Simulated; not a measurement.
**AlN (P6_3mc): Ag_Al, q = −1**

Wanted: the geometry of Ag_Al at charge −1 in AlN (P6_3mc), and the states that it brings. We take a cell of 72 host atoms with 1 Al taken out and 1 Ag put in.

Method: plane-wave PAW DFT, r2SCAN; relaxation and single points of a defect supercell at fixed charge in a uniform background.

### 1. Set-up

The cell holds 72 atoms: 35 Al, 36 N and 1 Ag. Its edges and angles: a = 9.320 Å, b = 9.320 Å, c = 9.956 Å, α = 90.0°, β = 90.0°, γ = 120.0°. It derives from AlN (space group P6_3mc). Nearest the centre at fractional (0.444, 0.556, 0.500): Ag34 at 0.00 Å, N11 at 1.89 Å, N43 at 1.89 Å, N35 at 1.89 Å, N40 at 1.90 Å, Al9 at 3.07 Å, Al13 at 3.07 Å, Al41 at 3.07 Å. The cell carries charge −1.

As a file:

```xyz
72
Lattice="9.3196 0.0000 0.0000 -4.6598 8.0710 0.0000 0.0000 0.0000 9.9565" Properties=species:S:1:pos:R:3 pbc="T T T"
Al    1.5533    0.8968    2.4852
Al    0.0000    1.7936    4.9743
N     1.5533    0.8968    4.3848
N     0.0000    1.7936    1.8957
Al    1.5533    0.8968    7.4634
Al    0.0000    1.7936    9.9525
N     1.5533    0.8968    9.3631
N     0.0000    1.7936    6.8739
Al    0.0000    3.5871    2.4852
Al   -1.5533    4.4839    4.9743
N     0.0000    3.5871    4.3848
N    -1.5533    4.4839    1.8957
Al    0.0000    3.5871    7.4634
Al   -1.5533    4.4839    9.9525
N     0.0000    3.5871    9.3631
N    -1.5533    4.4839    6.8739
Al   -1.5533    6.2774    2.4852
Al   -3.1065    7.1742    4.9743
N    -1.5533    6.2774    4.3848
N    -3.1065    7.1742    1.8957
Al   -1.5533    6.2774    7.4634
Al   -3.1065    7.1742    9.9525
N    -1.5533    6.2774    9.3631
N    -3.1065    7.1742    6.8739
Al    4.6598    0.8968    2.4852
Al    3.1065    1.7936    4.9743
N     4.6598    0.8968    4.3848
N     3.1065    1.7936    1.8957
Al    4.6598    0.8968    7.4634
Al    3.1065    1.7936    9.9525
N     4.6598    0.8968    9.3631
N     3.1065    1.7936    6.8739
Al    3.1065    3.5871    2.4852
Ag    1.5533    4.4839    4.9743
N     3.1065    3.5871    4.3848
N     1.5533    4.4839    1.8957
Al    3.1065    3.5871    7.4634
Al    1.5533    4.4839    9.9525
N     3.1065    3.5871    9.3631
N     1.5533    4.4839    6.8739
Al    1.5533    6.2774    2.4852
Al    0.0000    7.1742    4.9743
N     1.5533    6.2774    4.3848
N     0.0000    7.1742    1.8957
Al    1.5533    6.2774    7.4634
Al    0.0000    7.1742    9.9525
N     1.5533    6.2774    9.3631
N     0.0000    7.1742    6.8739
Al    7.7663    0.8968    2.4852
Al    6.2130    1.7936    4.9743
N     7.7663    0.8968    4.3848
N     6.2130    1.7936    1.8957
Al    7.7663    0.8968    7.4634
Al    6.2130    1.7936    9.9525
N     7.7663    0.8968    9.3631
N     6.2130    1.7936    6.8739
Al    6.2130    3.5871    2.4852
Al    4.6598    4.4839    4.9743
N     6.2130    3.5871    4.3848
N     4.6598    4.4839    1.8957
Al    6.2130    3.5871    7.4634
Al    4.6598    4.4839    9.9525
N     6.2130    3.5871    9.3631
N     4.6598    4.4839    6.8739
Al    4.6598    6.2774    2.4852
Al    3.1065    7.1742    4.9743
N     4.6598    6.2774    4.3848
N     3.1065    7.1742    1.8957
Al    4.6598    6.2774    7.4634
Al    3.1065    7.1742    9.9525
N     4.6598    6.2774    9.3631
N     3.1065    7.1742    6.8739
```

Screening for the image-charge correction: ε∞ = (4.49, 4.49, 4.72), ε0 = (8.15, 8.15, 9.65), computed on the host (DFPT, PBEsol, on the r2SCAN cell), and a cell off the functional's own equilibrium shifts the ionic part.

The cell's shortest repeat is 9.3 Å.

Spin is on, and the cell's moment is fixed at 1 μB.

### 2. Relaxation, r2SCAN

Random displacements of about 0.05 Å break the site symmetry at the start, so that the relaxation can reach a distorted minimum if there is one. Forces are taken at one point at (¼, ¼, ¼). The cell holds 1 electron more than the neutral one, with a uniform background that keeps it neutral on the whole. The electron count is odd, so at least one spin is unpaired; this run locks the moment at 1 μB.

Contents of qm1_M1.relax/input.yaml:

```yaml
crystal:
  lattice:
    - [9.31956554, 9.0e-08, 0.0]
    - [-4.65978284, 8.07098046, 0.0]
    - [0.0, 0.0, 9.95647772]
  atoms:
    - { symbol: Al, position: [0.22222222, 0.11111111, 0.24960167] }
    - { symbol: Al, position: [0.11111111, 0.22222222, 0.49960167] }
    - { symbol: "N", position: [0.22222222, 0.11111111, 0.44039833] }
    - { symbol: "N", position: [0.11111111, 0.22222222, 0.19039833] }
    - { symbol: Al, position: [0.22222222, 0.11111111, 0.74960167] }
    - { symbol: Al, position: [0.11111111, 0.22222222, 0.99960167] }
    - { symbol: "N", position: [0.22222222, 0.11111111, 0.94039833] }
    - { symbol: "N", position: [0.11111111, 0.22222222, 0.69039833] }
    - { symbol: Al, position: [0.22222222, 0.44444444, 0.24960167] }
    - { symbol: Al, position: [0.11111111, 0.55555556, 0.49960167] }
    - { symbol: "N", position: [0.22222222, 0.44444444, 0.44039833] }
    - { symbol: "N", position: [0.11111111, 0.55555556, 0.19039833] }
    - { symbol: Al, position: [0.22222222, 0.44444444, 0.74960167] }
    - { symbol: Al, position: [0.11111111, 0.55555556, 0.99960167] }
    - { symbol: "N", position: [0.22222222, 0.44444444, 0.94039833] }
    - { symbol: "N", position: [0.11111111, 0.55555556, 0.69039833] }
    - { symbol: Al, position: [0.22222222, 0.77777778, 0.24960167] }
    - { symbol: Al, position: [0.11111111, 0.88888889, 0.49960167] }
    - { symbol: "N", position: [0.22222222, 0.77777778, 0.44039833] }
    - { symbol: "N", position: [0.11111111, 0.88888889, 0.19039833] }
    - { symbol: Al, position: [0.22222222, 0.77777778, 0.74960167] }
    - { symbol: Al, position: [0.11111111, 0.88888889, 0.99960167] }
    - { symbol: "N", position: [0.22222222, 0.77777778, 0.94039833] }
    - { symbol: "N", position: [0.11111111, 0.88888889, 0.69039833] }
    - { symbol: Al, position: [0.55555556, 0.11111111, 0.24960167] }
    - { symbol: Al, position: [0.44444444, 0.22222222, 0.49960167] }
    - { symbol: "N", position: [0.55555556, 0.11111111, 0.44039833] }
    - { symbol: "N", position: [0.44444444, 0.22222222, 0.19039833] }
    - { symbol: Al, position: [0.55555556, 0.11111111, 0.74960167] }
    - { symbol: Al, position: [0.44444444, 0.22222222, 0.99960167] }
    - { symbol: "N", position: [0.55555556, 0.11111111, 0.94039833] }
    - { symbol: "N", position: [0.44444444, 0.22222222, 0.69039833] }
    - { symbol: Al, position: [0.55555556, 0.44444444, 0.24960167] }
    - { symbol: Ag, position: [0.44444444, 0.55555556, 0.49960167] }
    - { symbol: "N", position: [0.55555556, 0.44444444, 0.44039833] }
    - { symbol: "N", position: [0.44444444, 0.55555556, 0.19039833] }
    - { symbol: Al, position: [0.55555556, 0.44444444, 0.74960167] }
    - { symbol: Al, position: [0.44444444, 0.55555556, 0.99960167] }
    - { symbol: "N", position: [0.55555556, 0.44444444, 0.94039833] }
    - { symbol: "N", position: [0.44444444, 0.55555556, 0.69039833] }
    - { symbol: Al, position: [0.55555556, 0.77777778, 0.24960167] }
    - { symbol: Al, position: [0.44444444, 0.88888889, 0.49960167] }
    - { symbol: "N", position: [0.55555556, 0.77777778, 0.44039833] }
    - { symbol: "N", position: [0.44444444, 0.88888889, 0.19039833] }
    - { symbol: Al, position: [0.55555556, 0.77777778, 0.74960167] }
    - { symbol: Al, position: [0.44444444, 0.88888889, 0.99960167] }
    - { symbol: "N", position: [0.55555556, 0.77777778, 0.94039833] }
    - { symbol: "N", position: [0.44444444, 0.88888889, 0.69039833] }
    - { symbol: Al, position: [0.88888889, 0.11111111, 0.24960167] }
    - { symbol: Al, position: [0.77777778, 0.22222222, 0.49960167] }
    - { symbol: "N", position: [0.88888889, 0.11111111, 0.44039833] }
    - { symbol: "N", position: [0.77777778, 0.22222222, 0.19039833] }
    - { symbol: Al, position: [0.88888889, 0.11111111, 0.74960167] }
    - { symbol: Al, position: [0.77777778, 0.22222222, 0.99960167] }
    - { symbol: "N", position: [0.88888889, 0.11111111, 0.94039833] }
    - { symbol: "N", position: [0.77777778, 0.22222222, 0.69039833] }
    - { symbol: Al, position: [0.88888889, 0.44444444, 0.24960167] }
    - { symbol: Al, position: [0.77777778, 0.55555556, 0.49960167] }
    - { symbol: "N", position: [0.88888889, 0.44444444, 0.44039833] }
    - { symbol: "N", position: [0.77777778, 0.55555556, 0.19039833] }
    - { symbol: Al, position: [0.88888889, 0.44444444, 0.74960167] }
    - { symbol: Al, position: [0.77777778, 0.55555556, 0.99960167] }
    - { symbol: "N", position: [0.88888889, 0.44444444, 0.94039833] }
    - { symbol: "N", position: [0.77777778, 0.55555556, 0.69039833] }
    - { symbol: Al, position: [0.88888889, 0.77777778, 0.24960167] }
    - { symbol: Al, position: [0.77777778, 0.88888889, 0.49960167] }
    - { symbol: "N", position: [0.88888889, 0.77777778, 0.44039833] }
    - { symbol: "N", position: [0.77777778, 0.88888889, 0.19039833] }
    - { symbol: Al, position: [0.88888889, 0.77777778, 0.74960167] }
    - { symbol: Al, position: [0.77777778, 0.88888889, 0.99960167] }
    - { symbol: "N", position: [0.88888889, 0.77777778, 0.94039833] }
    - { symbol: "N", position: [0.77777778, 0.88888889, 0.69039833] }
  host:
    repeats: [3, 3, 2]
    atoms:
      - { symbol: Al, position: [0.66666667, 0.33333333, 0.49920333] }
      - { symbol: Al, position: [0.33333333, 0.66666667, 0.99920333] }
      - { symbol: "N", position: [0.66666667, 0.33333333, 0.88079667] }
      - { symbol: "N", position: [0.33333333, 0.66666667, 0.38079667] }
total_charge: -1
basis:
  ecutwfc: 500
  xc_grid: 2
hamiltonian:
  xc: r2scan
  pseudopotentials: { kind: paw, paw: { folder: soft_1 } }
kpoints:
  mp_grid: { grid: [1, 1, 1], shift: [0.25, 0.25, 0.25] }
magnetization:
  spin_polarized: true
  initial_magnetization: 1
  spin_locking: { lock_magnetization: hard }
scf:
  occupations: { method: fixed }
  max_iter: 60
output:
  forces: true
  charged_corrections:
    epsilon: [4.49, 4.49, 4.72]
    static_epsilon: [8.15, 8.15, 9.65]
    defect_position: [0.444444, 0.555556, 0.499602]
relax:
  f_tol: 0.02
  max_steps: 80
  random_displacement: { amplitude: 0.05, seed: 8275 }
checkpoint:
  write: "../qm1_M1.relax.run"
  compress: false
  write_wavefunctions: true
  write_every: 100000
```

The run is started by

```bash
$ dft run input.yaml --threads 4 --pin off --max-ram 15073MiB --backend cpu --events-out ev --progress --plain --runs-dir out
```

Numbers of over 12 decimals in the logs are rounded to 6 here.

Log:

```text
[... repeated set-up lines and file paths are left out, and long positions are rounded to six places ...]
Warning: This run holds its total moment fixed (magnetization.spin_locking.lock_magnetization: hard) and mixes its density by anderson or broyden (scf.mixing.algorithm, typed or taken by auto). [...]
Engine: dft, aarch64-unknown-linux-gnu
Pseudopotentials: kind: paw
Pseudopotential: Al, paw, valence charge 3, recommended cutoff 500 eV (meta_gga), soft_1/Al.paw
Pseudopotential: N, paw, valence charge 5, recommended cutoff 500 eV (meta_gga), soft_1/N.paw
Pseudopotential: Ag, paw, valence charge 19, recommended cutoff 500 eV (meta_gga), soft_1/Ag.paw
Functional definition: r2SCAN
  parameter k0 = 0.174
  parameter k1 = 0.065
  parameter a1 = 4.9479
  exchange = r2scan_x(k0 = k0, k1 = k1, a1 = a1)
  correlation = r2scan_c
Crystal: 72 atoms, lattice volume = 748.907 Å³
Basis set: ecut = 500 eV, 18913 PW (Γ), exchange–correlation on 144×144×150 points (8 copies of the dense FFT grid, shifted against one another)
Bands: 225, of which v1, the nominal top of the filled ones, is band 153 counted from 1 (152 counted from 0)
Symmetry: 1 space group operations
k-points: 1
Non-local potential: Al, projectors of the file, l = 0: 2, l = 1: 2, l = 2: 1
Non-local potential: N, projectors of the file, l = 0: 2, l = 1: 2, l = 2: 1
Non-local potential: Ag, projectors of the file, l = 0: 3, l = 1: 2, l = 2: 2, l = 3: 1
PAW form: soft (Blöchl's): semilocal exchange-correlation on the pseudo side does not see the compensation charge
PAW frozen core: Al, regenerated for the run's functional (the file was generated under x = pbe(κ = 0.804, μ = 0.219515), c = pbe(β = 0.066725))
PAW frozen core: N, regenerated for the run's functional (the file was generated under x = pbe(κ = 0.804, μ = 0.219515), c = pbe(β = 0.066725))
PAW frozen core: Ag, regenerated for the run's functional (the file was generated under x = pbe(κ = 0.804, μ = 0.219515), c = pbe(β = 0.066725))
PAW one-centre angular grid: Al, 302 points (default); XC on 160 Gauss nodes
PAW one-centre angular grid: N, 302 points (default); XC on 160 Gauss nodes
PAW one-centre angular grid: Ag, 590 points (default); XC on 160 Gauss nodes
Initial density: superposition of atomic densities (chi_scale 0.1, normalization cell, long waves kept (reshape's long-wave potential 0.28 eV rms))
Starting moments: Σ|m| = 1 μB on 72 of 72 sites
Initial wavefunctions: pseudopotential atomic-orbital guess
Functional: x = r2scan, c = r2scan; τ floored in thin density (d = 2e-4 eV/Å³)
SCF iter   1: F=—  HF=-40500.871153 eV  |F-HF|=—  |Δ(HF+E_count)|=         —  Δρ=6.54e-2 (↑6.54e-2 ↓6.51e-2)  dr2=1.57e2  dr2_τ=4.74e0  dr2_m=2.83e-1  M=1.000 μB ∫|m|=1.015 μB  β_m=1.20  ethr=3.10e-3  ⟨swp⟩=5.0  Hψ=1398  notcnv=0  defer=134
preconditioner: auto → Resta (q_TF=auto, 2.349 Å⁻¹)  ε∞=3.4  [insulator: Δε(μ)=0.103 eV  Ē_g=15.099 eV  n_scr=162 (ndim 8)  ℏωp=23.4 eV  f_vac=0.000  ε∞_Penn≈3.4]
spin=Collinear: Resta preconditioning applied to the charge; magnetization (m = ρ↑ − ρ↓) channel mixes plain (no charge-response kernel on spin).
SCF iter   2: F=—  HF=-40470.642779 eV  |F-HF|=—  |Δ(HF+E_count)|=    3.02e1  Δρ=3.42e-2 (↑3.42e-2 ↓3.42e-2)  dr2=4.35e1  dr2_τ=3.50e-1  dr2_m=8.70e-3  M=1.000 μB ∫|m|=1.107 μB  β_m=1.20  ethr=3.10e-3  ⟨swp⟩=3.0  Hψ=778  notcnv=0  defer=139  κ⁻¹=1.0e0(r=1)
SCF iter   3: F=—  HF=-40466.825243 eV  |F-HF|=—  |Δ(HF+E_count)|=    3.82e0  Δρ=1.74e-2 (↑1.74e-2 ↓1.74e-2)  dr2=5.78e0  dr2_τ=5.83e-2  dr2_m=7.56e-3  M=1.000 μB ∫|m|=1.138 μB  β_m=1.20  ethr=3.10e-3  ⟨swp⟩=3.0  Hψ=862  notcnv=0  defer=137  κ⁻¹=6.5e-2(r=2)
SCF iter   4: F=—  HF=-40467.444718 eV  |F-HF|=—  |Δ(HF+E_count)|=   6.19e-1  Δρ=1.17e-2 (↑1.17e-2 ↓1.17e-2)  dr2=2.04e0  dr2_τ=2.98e-2  dr2_m=1.17e-3  M=1.000 μB ∫|m|=1.146 μB  β_m=1.20  ethr=1.90e-3  ⟨swp⟩=2.5  Hψ=472  notcnv=0  defer=141  κ⁻¹=6.5e-3(r=3)
SCF iter   5: F=—  HF=-40467.618290 eV  |F-HF|=—  |Δ(HF+E_count)|=   1.74e-1  Δρ=1.41e-3 (↑1.41e-3 ↓1.38e-3)  dr2=3.12e-2  dr2_τ=6.04e-4  dr2_m=2.32e-3  M=1.000 μB ∫|m|=1.137 μB  β_m=1.20  ethr=6.67e-4  ⟨swp⟩=2.0  Hψ=321  notcnv=0  defer=140  κ⁻¹=3.5e-4(r=4)
SCF iter   6: F=—  HF=-40467.627589 eV  |F-HF|=—  |Δ(HF+E_count)|=   9.30e-3  Δρ=9.56e-4 (↑9.56e-4 ↓9.49e-4)  dr2=1.33e-2  dr2_τ=2.68e-4  dr2_m=5.57e-5  M=1.000 μB ∫|m|=1.136 μB  β_m=1.20  ethr=1.02e-5  ⟨swp⟩=3.0  Hψ=587  notcnv=0  defer=141  κ⁻¹=6.7e-5(r=5)
SCF iter   7: F=—  HF=-40467.628944 eV  |F-HF|=—  |Δ(HF+E_count)|=   1.36e-3  Δρ=3.99e-4 (↑3.95e-4 ↓3.99e-4)  dr2=2.63e-3  dr2_τ=5.01e-5  dr2_m=3.25e-5  M=1.000 μB ∫|m|=1.141 μB  β_m=1.20  ethr=4.37e-6  ⟨swp⟩=2.0  Hψ=550  notcnv=0  defer=141  κ⁻¹=8.2e-6(r=6)
SCF iter   8: F=—  HF=-40467.629129 eV  |F-HF|=—  |Δ(HF+E_count)|=   1.85e-4  Δρ=1.35e-4 (↑1.33e-4 ↓1.35e-4)  dr2=3.72e-4  dr2_τ=5.77e-6  dr2_m=4.20e-6  M=1.000 μB ∫|m|=1.137 μB  β_m=1.20  ethr=8.62e-7  ⟨swp⟩=2.5  Hψ=722  notcnv=0  defer=141  κ⁻¹=3.4e-6(r=7)
SCF iter   9: F=—  HF=-40467.629220 eV  |F-HF|=—  |Δ(HF+E_count)|=   9.04e-5  Δρ=6.77e-5 (↑6.73e-5 ↓6.77e-5)  dr2=9.26e-5  dr2_τ=9.44e-7  dr2_m=2.36e-7  M=1.000 μB ∫|m|=1.136 μB  β_m=1.20  ethr=1.22e-7  ⟨swp⟩=2.5  Hψ=622  notcnv=0  defer=141  κ⁻¹=4.0e-7(r=8)
[...]
relax step   7: F+E_penalty+E_count = -40473.30923733 eV  Δ(F+E_penalty+E_count) = -2.010e-4 eV  max|allowed force component| = 1.536e-2 eV/Å  Δτ_max = 0.0016 Å  (9 SCF iters, accepted)
NSCF: frozen V_eff on 1 k-points
the band table was solved once a step of the walk had ended and its energy, with any forces and stress, was formed, with the checks that follow a solve (2409 applications of the Hamiltonian). They found nothing against the state; [...]
iter 1 solved again at ethr=1.53e-12 eV; its pass at ethr=3.10e-3 eV (dr2=4.68e-9 eV) is discarded
SCF iter   1: F=—  HF=-40473.309237 eV  |F-HF|=—  |Δ(HF+E_count)|=         —  Δρ=5.65e-7 (↑5.61e-7 ↓5.65e-7)  dr2=4.67e-9  dr2_τ=9.30e-11  dr2_m=3.60e-10  M=1.000 μB ∫|m|=1.170 μB  β_m=1.20  ethr=1.53e-12  ⟨swp⟩=2.5  Hψ=1539  notcnv=0
SCF iter   2: F=-40473.309237 eV  HF=-40473.309237 eV  |F-HF|=1.21e-9  |Δ(HF+E_count)|=   2.24e-9  Δρ=3.91e-7 (↑3.53e-7 ↓3.91e-7)  dr2=2.45e-9  dr2_τ=3.16e-11  dr2_m=6.89e-11  M=1.000 μB ∫|m|=1.170 μB  ethr=1.53e-12  ⟨swp⟩=2.0  Hψ=763  notcnv=0
SCF 8 converged in 2 iterations: F = -40473.309237 eV  dr2 = 2.45e-9
NSCF: frozen V_eff on 1 k-points
the band table was solved once a step of the walk had ended and its energy, with any forces and stress, was formed, with the checks that follow a solve (1588 applications of the Hamiltonian). They found nothing against the state; [...]
SCF converged after 2 iterations
Stability not checked: this state was not tested for a lower state beside it, because the mixer in use, unlike msr1, does not test its closes by its own steps (another_mixer; see scf.mixing.algorithm and scf.lower_state_search)
Magnetization: 1.0000 μB (153.0000 up, 152.0000 down)
Absolute magnetization: 1.1712 μB (∫|ρ↑−ρ↓|, with the PAW one-centre terms)
Spin contamination: 0.0043 ħ² per cell (⟨S²⟩ above its minimum at these occupations)
Per-site moments (μB) at R_I (Å): [(3.693695541149962e-5, 0.776498), (-0.000211957, 0.745328), (-4.141160174476815e-5, 0.776285), [... 69 left out ...]
Free energy (F): -40473.309237 eV
Harris-Foulkes:  -40473.309237 eV  (|F-HF|=1.21e-9)
Internal energy: -40473.309237 eV  (E = F + TS)
E sigma→0 (E₀):  -40473.309237 eV
Fermi energy:    8.412134 (↑ 8.303031, ↓ 8.412134) eV
--- Per-component energies (eV) ---
  E_band       = 67.502978
  E_kinetic    = 6146.085862
  E_local      = -11676.698425  (includes V_loc(G=0)·N_el)
  E_nonlocal   = 1600.310541
  E_hartree    = 4805.161770
  E_xc         = -3594.169649
  E_vxc        = -4451.004608  (∫ρ·V_xc dr)
  E_paw        = -25283.495401  (= ΣΔE_a)
  E_vpaw       = -1403.521108  (= ΣTr[D̂ρ^β])
  E_aug_tail   = 0.000492  (compensation charges beyond the density's cutoff)
  E_vtau       = 242.006692  (kinetic-family band-sum trace: ∫τ·v_τ [+ j·A + Jᵃ·Aᵃ] dr)
  E_ewald      = -12466.827006
  E_core_change = -3.677422  (= ΣΔE_core)
  E_smearing   = -0.000000  (= −TS)
  E_closure    = 0.000000  (closes the sum)
  E_deformation_potential = -17.419118  (in the stress; not in F)
  Σ components = -40473.309237   (vs F -40473.309237, Δ=0.00e0)
--- Forces (eV/Å), atoms counted from 1 ---
  atom   1  Al    -0.00147774    -0.00053571    -0.00137077
  atom   2  Al     0.00094110     0.00714112    -0.00569765
  [... 6 atoms left out ...]
  atom   9  Al    -0.00314387    -0.00063233     0.01259108
  [... 1 atom left out ...]
  atom  11  N     -0.01140437     0.00074780    -0.00971030
  [... 1 atom left out ...]
  atom  13  Al    -0.00573050    -0.00299870    -0.00411290
  [... 20 atoms left out ...]
  atom  34  Ag     0.01267963    -0.00216565     0.00299819
  atom  35  N     -0.00664524    -0.00135418     0.01573235
  [... 1 atom left out ...]
  atom  37  Al     0.00298643    -0.00144186     0.00204077
  [... 2 atoms left out ...]
  atom  40  N      0.01263001    -0.00301117    -0.00437658
  atom  41  Al    -0.00237115     0.00131039     0.00392811
  [... 1 atom left out ...]
  atom  43  N     -0.01148044     0.00109424    -0.00224389
  [... 1 atom left out ...]
  atom  45  Al     0.00028086     0.00575614    -0.00038955
  [... 27 atoms left out ...]
  max |Σ_I F_I| component: 2.74e-2 eV/Å
--- Charged-cell corrections in eV (Makov–Payne, q = -1.000 e, ε = [8.150, 8.150, 9.650]) ---
  F (periodic)     = -40473.309237  (uncorrected; the corrections below are reported, never added to it)
  E_corr1          = +0.262777  (monopole, q²α_M/2ε̄L, of the cell on which ε is isotropic)
  F Makov-Payne    = -40473.046460  (F + E_corr1; no measured alignment; for a localised charge, not one spread in a band: unchecked)
  no potential alignment in this run, which stands beside a crystal: run the host's input off dft write-host-input, and read the two finished runs by dft place-levels (neither reads a slab, a wire or a sheet, whose cell leaves a vacuum)
--- Band table (eV) ---
  k-point 0 ↑: bands = ["-85.3006", "-48.2304", "-47.8272", "-47.6886", [... 217 left out ...] "18.0931", "18.1823", "18.2845", "18.4316"]
  k-point 0 ↓: bands = ["-84.9724", "-47.6843", "-47.5539", "-47.5126", [... 217 left out ...] "18.1384", "18.2255", "18.3053", "18.4523"]
--- Relaxed structure (7 steps of the walk, 7 accepted, 0 SCFs on fresh bases) ---
  F+E_penalty+E_count = -40473.30923733 eV   max|allowed force component| = 1.536e-2 eV/Å
  atoms:
    - { symbol: Al, position: [0.221960, 0.111206, 0.249503] }
    - { symbol: Al, position: [0.108828, 0.220385, 0.499443] }
    [... 6 atoms left out ...]
    - { symbol: Al, position: [0.218679, 0.442472, 0.248780] }
    [... 1 atom left out ...]
    - { symbol: N, position: [0.188381, 0.426635, 0.432410] }
    [... 1 atom left out ...]
    - { symbol: Al, position: [0.217856, 0.442896, 0.751933] }
    [... 20 atoms left out ...]
    - { symbol: Ag, position: [0.442408, 0.557065, 0.500232] }
    - { symbol: N, position: [0.570647, 0.428949, 0.430908] }
    [... 1 atom left out ...]
    - { symbol: Al, position: [0.556140, 0.443427, 0.751089] }
    [... 2 atoms left out ...]
    - { symbol: N, position: [0.443127, 0.556450, 0.715774] }
    - { symbol: Al, position: [0.557124, 0.780886, 0.248828] }
    [... 1 atom left out ...]
    - { symbol: N, position: [0.573009, 0.811204, 0.432444] }
    [... 1 atom left out ...]
    - { symbol: Al, position: [0.556685, 0.781720, 0.751899] }
    [... 27 atoms left out ...]
```

It took 4.8 min on 4 threads of Arm Neoverse V1, shared host; peak memory 2.8 GiB; 19 min of CPU time.

[end of part 1 of 2]

[Logs are printed without paths, hosts, clocks, repeated set-up lines and the standing remarks that a program may print on its own settings, such as how far it seeks lower states.]

[Hosts, paths, dates, database ids (printed as entryN), source tags and the programs' standing remarks are cut or masked in the printed files.]

[A defect's name tells the site on which it was built; relaxed atoms can leave that site.]

[For some hosts the program warned that the k-mesh of the response run may be too coarse for force constants and the static dielectric constant; such warnings are not shown here.]
